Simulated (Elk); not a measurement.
## Li2O: what the settings do to the optical spectrum

Aim: to see which settings the spectrum of Li2O depends on, and what each costs.

Calculated with Elk 11.2.3 (patched build); DFT, PBE, all-electron APW+lo, Dirac cores, scalar-relativistic bands, independent-particle optical response without local fields.

**1. The starting structure**

Symmetry: Fm-3m, No. 225, cubic system. The conventional cell has a = 4.610 Å, b = 4.610 Å, c = 4.610 Å, α = 90.00°, β = 90.00°, γ = 90.00°. Nearest to O lie 8 Li at 2.00 Å. Nearest to Li lie 4 O at 2.00 Å. Farther neighbours and most contacts between anions are not listed.

**2. Ground state**

First the ground state: is it a metal or has it a gap?

This step: DFT, PBE, all-electron APW+lo, Dirac cores, scalar-relativistic bands, ground state (Elk 11.2.3 (patched build)).

elk.in

```
tasks
  0
  120

xctype
  20

nempty
  14

lorbcnd
  .true.

rgkmax
  7.0

swidth
  0.0018375

maxscl
  100

epsengy
  1e-05

sppath
  './'

avec
  0.000000000000 4.355818717262 4.355818717262
  4.355818717262 0.000000000000 4.355818717262
  4.355818717262 4.355818717262 0.000000000000

atoms
  2
  'O.in'
  1
  0.000000000000 0.000000000000 0.000000000000   0.000 0.000 0.000
  'Li.in'
  2
  0.750000000000 0.750000000000 0.750000000000   0.000 0.000 0.000
  0.250000000000 0.250000000000 0.250000000000   0.000 0.000 0.000

ngridk
  12 12 12
```

On the command line:

```sh
OMP_NUM_THREADS=4 elk
```

Numbers of over 12 decimals in the logs are rounded to 6 here.

What it wrote:

```text
┌─────────────────────────┐
│ Elk code version 11.2.3 │
└─────────────────────────┘

All units are atomic (Hartree, Bohr, etc.)

┌─────────────────────────────────────────────────┐
│ Ground-state run starting from atomic densities │
└─────────────────────────────────────────────────┘

Lattice vectors :
   0.000000000       4.355818717       4.355818717
   4.355818717       0.000000000       4.355818717
   4.355818717       4.355818717       0.000000000

Reciprocal lattice vectors :
 -0.7212404504      0.7212404504      0.7212404504
[...]
interstitial                :    1.734332279
 muffin-tins (core leakage)
  species : 1 (O)
   atom 1                    :    7.737493757     ( -0.2724656705E-06)
  species : 2 (Li)
   atom 1                    :    2.264086982     (   0.000000000    )
   atom 2                    :    2.264086982     (   0.000000000    )
 total in muffin-tins        :    12.26566772
 total calculated charge     :    14.00006217
 total charge                :    14.00000000
 error                       :   0.6216989770E-04

┌──────────────────────────────┐
│ Self-consistent loop stopped │
└──────────────────────────────┘

Wrote STATE.OUT
[key lines of the parts left out:]
total energy                :     -90.431521564341
```

It took 12 s on 4 threads of Arm Neoverse V1, shared host; peak memory 0.09 GiB.

This step gave:

```
total energy           : -90.43 Ha
Fermi energy           : 1.960 eV
DOS at the Fermi level : 2.00e-9 states/eV/cell
gap on the k-mesh      : 5.020 eV
direct gap on the mesh : 5.330 eV
```

There is a gap, 5.02 eV on this mesh (points off the mesh can give less), so no carriers' term is needed.

**3. Independent particles**

With the density converged, the vertical transitions are summed over the zone.

This step: DFT, PBE, all-electron APW+lo, Dirac cores, scalar-relativistic bands, independent-particle optical response without local fields (Elk 11.2.3 (patched build)).

Changes to elk.in since step 2:

```diff
@@ -1,4 +1,6 @@
 tasks
-  0
-  120
+  121
+
+optcomp
+  1 1
 
@@ -17,9 +19,7 @@
 swidth
-  0.0018375
+  0.0073499
 
-maxscl
-  100
-
-epsengy
-  1e-05
+wplot
+  400 100 0
+  0.0 0.80849
```

On the command line:

```sh
OMP_NUM_THREADS=4 elk
```

What it wrote:

```text
┌─────────────────────────────────┐
│ Elk code version 11.2.3 started │
└─────────────────────────────────┘

Info(readinput): the functional depends on the density's gradient
 muffin-tin radial points multiplied by    2.00000
 (not where nrmtscf is given)

┌────────────────────┐
│ Current task : 121 │
└────────────────────┘

Info(dielectric):
 dielectric tensor written to EPSILON_ij.OUT
 optical conductivity written to SIGMA_ij.OUT
 for components
  i = 1, j = 1

┌──────────────────┐
│ Elk code stopped │
└──────────────────┘
```

Run time: 3.4 s. Hardware: 4 threads; peak memory 0.04 GiB.

Read-outs, printed or worked out from the files:

* electronic dielectric constant ε∞, mean over x, y and z (by symmetry where fewer were run): 2.940
* main peak of Im epsilon, first axis: 7.399 eV

Values under the direct gap are tails of Lorentzian lines. The Im ε, E ∥ x by photon energy; read off at these points:

```csv
photon energy (eV),"Im ε, E ∥ x"
0.0,0
1.0,0.00943
2.0,0.0210
3.0,0.0385
4.0,0.0731
5.0,0.196
6.0,1.14
7.0,3.98
7.4,4.23
8.0,3.62
9.0,2.31
10.0,0.533
11.0,2.24
12.0,2.43
13.0,3.57
13.2,3.66
14.0,2.66
15.0,1.47
16.0,1.06
17.0,0.910
18.0,0.987
19.0,0.749
20.0,0.515
21.0,0.422
```

The most distinct maxima of the Im ε, E ∥ x lie at 7.43 and 13.20 eV, the highest at 7.43 eV. 

**4. RPA with local fields**

Local fields let the induced charge screen the field inside the cell, which as a rule lowers ε, most along directions where the density is uneven.

This step: DFT, PBE, all-electron APW+lo, Dirac cores, scalar-relativistic bands, RPA, optical limit (Elk 11.2.3 (patched build)).

Changes to elk.in since step 3:

```diff
@@ -1,3 +1,9 @@
 tasks
-  121
+  320
+
+fxctype
+  1
+
+gmaxrf
+  2.2
```

On the command line:

```sh
OMP_NUM_THREADS=4 elk
```

What it wrote:

```text
┌─────────────────────────────────┐
│ Elk code version 11.2.3 started │
└─────────────────────────────────┘

Info(readinput): the functional depends on the density's gradient
 muffin-tin radial points multiplied by    2.00000
 (not where nrmtscf is given)

┌────────────────────┐
│ Current task : 320 │
└────────────────────┘

Info(tddftlr):
 Dielectric tensor written to EPSILON_TDDFT_ij.OUT
 Inverse written to EPSINV_TDDFT_ij.OUT
 Macroscopic part written to EPSM_TDDFT_ij.OUT
 for components
  i = 1, j = 1

 Faraday angle parameters Δδ and Δβ written to FARADAY.OUT
 MOKE Kerr angle written to KERR_TDDFT.OUT
 Magnetic linear dichroism (MLD) spectrum written to MLD.OUT

 Note that the q-vector is zero and therefore the head of the
 tensor is a 3 × 3 matrix and the wings are 3 × ngrf matrices

┌──────────────────┐
│ Elk code stopped │
└──────────────────┘
```

The job ended after 2.4 min (4 threads; peak memory 0.06 GiB; 9.2 min of CPU time).

This step gave:

* electronic dielectric constant ε∞, mean over x, y and z (by symmetry where fewer were run): 2.736
* main peak of Im epsilon, first axis: 7.433 eV

The runs together. The Im ε by photon energy; read off at these points:

| photon energy (eV) | base run | RPA with local fields |
| --- | --- | --- |
| 0.0 | 0 | - |
| 1.0 | 0.00943 | 0.00825 |
| 2.0 | 0.0210 | 0.0184 |
| 3.0 | 0.0385 | 0.0336 |
| 4.0 | 0.0731 | 0.0638 |
| 5.0 | 0.196 | 0.173 |
| 6.0 | 1.14 | 1.00 |
| 7.0 | 3.98 | 3.32 |
| 7.4 | 4.23 | 3.59 |
| 8.0 | 3.62 | 3.17 |
| 9.0 | 2.31 | 2.48 |
| 10.0 | 0.533 | 0.514 |
| 11.0 | 2.24 | 1.90 |
| 12.0 | 2.43 | 1.98 |
| 13.0 | 3.57 | 2.70 |
| 13.2 | 3.66 | 2.91 |
| 13.3 | 3.53 | 2.96 |
| 14.0 | 2.66 | 2.55 |
| 15.0 | 1.47 | 1.49 |
| 16.0 | 1.06 | 1.05 |
| 17.0 | 0.910 | 0.854 |
| 18.0 | 0.987 | 0.972 |
| 19.0 | 0.749 | 0.745 |
| 20.0 | 0.515 | 0.538 |
| 21.0 | 0.422 | 0.443 |

ε∞ goes from 2.94 to 2.74 and the main peak goes from 7.40 to 7.43 eV, at 9.7 times the base run's time with the bands' step included (this step alone took 2.4 min, against 3.4 s).

**5. ALDA kernel**

ALDA on top of RPA lets exchange and correlation respond too.

This step: DFT, PBE, all-electron APW+lo, Dirac cores, scalar-relativistic bands, linear-response TDDFT with the ALDA kernel, optical limit (Elk 11.2.3 (patched build)).

Changes to elk.in since step 4:

```diff
@@ -4,3 +4,3 @@
 fxctype
-  1
+  3
```

On the command line:

```sh
OMP_NUM_THREADS=4 elk
```

What it wrote:

```text
┌─────────────────────────────────┐
│ Elk code version 11.2.3 started │
└─────────────────────────────────┘

Info(readinput): the functional depends on the density's gradient
 muffin-tin radial points multiplied by    2.00000
 (not where nrmtscf is given)

┌────────────────────┐
│ Current task : 320 │
└────────────────────┘

Info(tddftlr):
 Dielectric tensor written to EPSILON_TDDFT_ij.OUT
 Inverse written to EPSINV_TDDFT_ij.OUT
 Macroscopic part written to EPSM_TDDFT_ij.OUT
 for components
  i = 1, j = 1

 Faraday angle parameters Δδ and Δβ written to FARADAY.OUT
 MOKE Kerr angle written to KERR_TDDFT.OUT
 Magnetic linear dichroism (MLD) spectrum written to MLD.OUT

 Note that the q-vector is zero and therefore the head of the
 tensor is a 3 × 3 matrix and the wings are 3 × ngrf matrices

┌──────────────────┐
│ Elk code stopped │
└──────────────────┘
```

Wall time 2.4 min (4 threads); peak memory 0.06 GiB.

Read-outs, printed or worked out from the files:

| Property | Result |
| --- | --- |
| electronic dielectric constant ε∞, mean over x, y and z (by symmetry where fewer were run) | 2.842 |
| main peak of Im epsilon, first axis | 6.907 eV |

The runs together. Table of Im ε by photon energy; read off at these points:

```csv
photon energy (eV),RPA with local fields,ALDA kernel
1.0,0.00825,0.00927
2.0,0.0184,0.0207
3.0,0.0336,0.0384
4.0,0.0638,0.0741
5.0,0.173,0.208
6.0,1.00,1.28
7.0,3.32,4.02
7.4,3.59,4.08
8.0,3.17,3.29
9.0,2.48,2.06
10.0,0.514,0.476
11.0,1.90,2.01
12.0,1.98,1.94
13.0,2.70,2.91
13.3,2.96,3.16
14.0,2.55,2.61
15.0,1.49,1.51
16.0,1.05,1.06
17.0,0.854,0.874
18.0,0.972,0.976
19.0,0.745,0.740
20.0,0.538,0.524
21.0,0.443,0.428
```

Against “RPA with local fields”: ε∞ goes from 2.74 to 2.84 and the main peak goes from 7.43 to 6.91 eV, at about the same cost with the bands' step included (this step alone took 2.4 min, against 2.4 min).

**6. The ladder**

Times include the step that made the bands; memory is that of the last step alone.

Times are for 4 threads of Arm Neoverse V1, shared host. The series side by side:

```csv
no.,run,"electronic dielectric constant ε∞, mean over x, y and z (by symmetry where fewer were run)","main peak of Im epsilon, first axis (eV)",time,memory (GiB)
1,independent particles,2.940,7.399,16 s,0.04
2,RPA with local fields,2.736,7.433,2.6 min,0.06
3,ALDA kernel,2.842,6.907,2.6 min,0.06
```

**7. Results**

- electronic dielectric constant ε∞, mean over x, y and z (by symmetry where fewer were run) (independent particles): 2.94
- main peak of Im epsilon, first axis: 7.40 eV

ε∞ moves most in “RPA with local fields” (-7 %) and “ALDA kernel, local fields included” (-3 %). On the mesh the gap is 5.02 eV and the least direct gap 5.33 eV, so on this mesh the band edges lie at different points. Across the runs of step 6 the electronic dielectric constant ε∞, mean over x, y and z (by symmetry where fewer were run) runs from 2.74 (RPA with local fields) to 2.94 (independent particles), while the wall time spans a factor of 9.7. In the base spectrum excitons and phonon-assisted transitions are missing, and so are local fields; PBE gaps are as a rule too small, which pulls the onset down and ε∞ up. The sum runs over mesh points, so small or evenly spaced maxima can still be ripples of the mesh.

[Machine, clock and banner lines and Python warnings are left out of the logs.]

[Logs are printed without paths, hosts, clocks, repeated set-up lines and the standing remarks that a program may print on its own settings, such as how far it seeks lower states.]

[Hosts, paths, dates, database ids (printed as entryN), source tags and the programs' standing remarks are cut or masked in the printed files.]
